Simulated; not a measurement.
# TiS2 (P-3m1): pressure against volume, fitted and tested on a withheld row

The database entry behind the starting cell is an old determination (1949), so it need not match the best structure at ambient conditions.

System: TiS2 (P-3m1), 2 S and 1 Ti in the cell. From the study “TiS2 (P-3m1): zone-centre modes under pressure”.

Method: DFT PBEsol+D3(BJ), scalar-relativistic, plane waves, PAW; PAW set soft_1. Settings shared by all rows: cutoff 420 eV, 15×15×8 k-mesh. The PAW files were made for PBE; the program adapts parts of them to the functional of the run, but their partial waves stay those of PBE, an approximation that was not tested in this session. Only the zone centre was solved, so an instability at another wavevector cannot show here.

Each row is one cell with its response, relaxed at fixed volume as far as symmetry leaves anything free; energies are extrapolated to zero smearing, and E0 is that at rest; shape and atoms are relaxed in each cell where symmetry leaves them free; all runs use 15×15×8 k points and Methfessel-Paxton smearing of 0.2 eV.

Computed values, one withheld:

| volume (Å³/atom) | pressure (GPa) |
| --- | --- |
| 15.096 | 8.24 |
| 15.431 | 6.13 |
| 15.767 | ? |
| 16.102 | 2.64 |
| 16.438 | 1.22 |
| 16.606 | 0.58 |
| 16.773 | 0.00 |
| 17.109 | -1.04 |
| 17.444 | -1.90 |
| 17.78 | -2.59 |

**Question.** What pressure should the row at volume = 15.767 Å³/atom hold? Fit a suitable law to the other rows.

**Law.** The bulk modulus is B = −dP/d ln V, and it changes with volume, so the pressure is fitted as a parabola in u = ln(V/16.606). In symbols, P = c0 + c1 u + c2 u², with pressure in GPa.

**Fit.** Least squares on 9 rows gives c0 = 0.58046, c1 = -60.5387 and c2 = 207.069.

| volume (Å³/atom) | u | computed | fit | computed − fit |
| --- | --- | --- | --- | --- |
| 15.096 | -0.095334 | 8.24 | 8.234 | 0.006 |
| 15.431 | -0.073386 | 6.13 | 6.138 | -0.008 |
| 16.102 | -0.030821 | 2.64 | 2.643 | -0.003 |
| 16.438 | -0.010168 | 1.22 | 1.217 | 0.003 |
| 16.606 | 0 | 0.58 | 0.580 | 0.000 |
| 16.773 | 0.010006 | 0.00 | -0.005 | 0.005 |
| 17.109 | 0.029841 | -1.04 | -1.042 | 0.002 |
| 17.444 | 0.049232 | -1.90 | -1.898 | -0.002 |
| 17.78 | 0.06831 | -2.59 | -2.589 | -0.001 |

At V = 16.606, where u = 0, the slope gives B = −dP/d ln V = 60.5 GPa. The fit crosses zero pressure at u = 0.00993, V = 16.77 Å³/atom.

**Prediction.** At volume = 15.767 Å³/atom, u = -0.051845, so the law predicts 4.276 GPa. The computed value is 4.27 GPa, within one unit of its last digit of the prediction. The row lies between fitted rows, so this is an interpolation. The miss is of the size of the rounding of the printed values.

Measured cost of this study's runs, whether or not they are used above (PBEsol+D3(BJ), TiS2, 3 atoms, k-mesh 15×15×8, cutoff 420 eV), all on 4 threads of Arm Neoverse V1, shared host:

| run | runs | wall time |
| --- | --- | --- |
| cell relaxation | 12 | 5.6 to 16 s each |
| DFPT phonons | 10 | 39 to 46 s each |

[Hosts, paths, dates, database ids (printed as entryN), source tags and the programs' standing remarks are cut or masked in the printed files.]
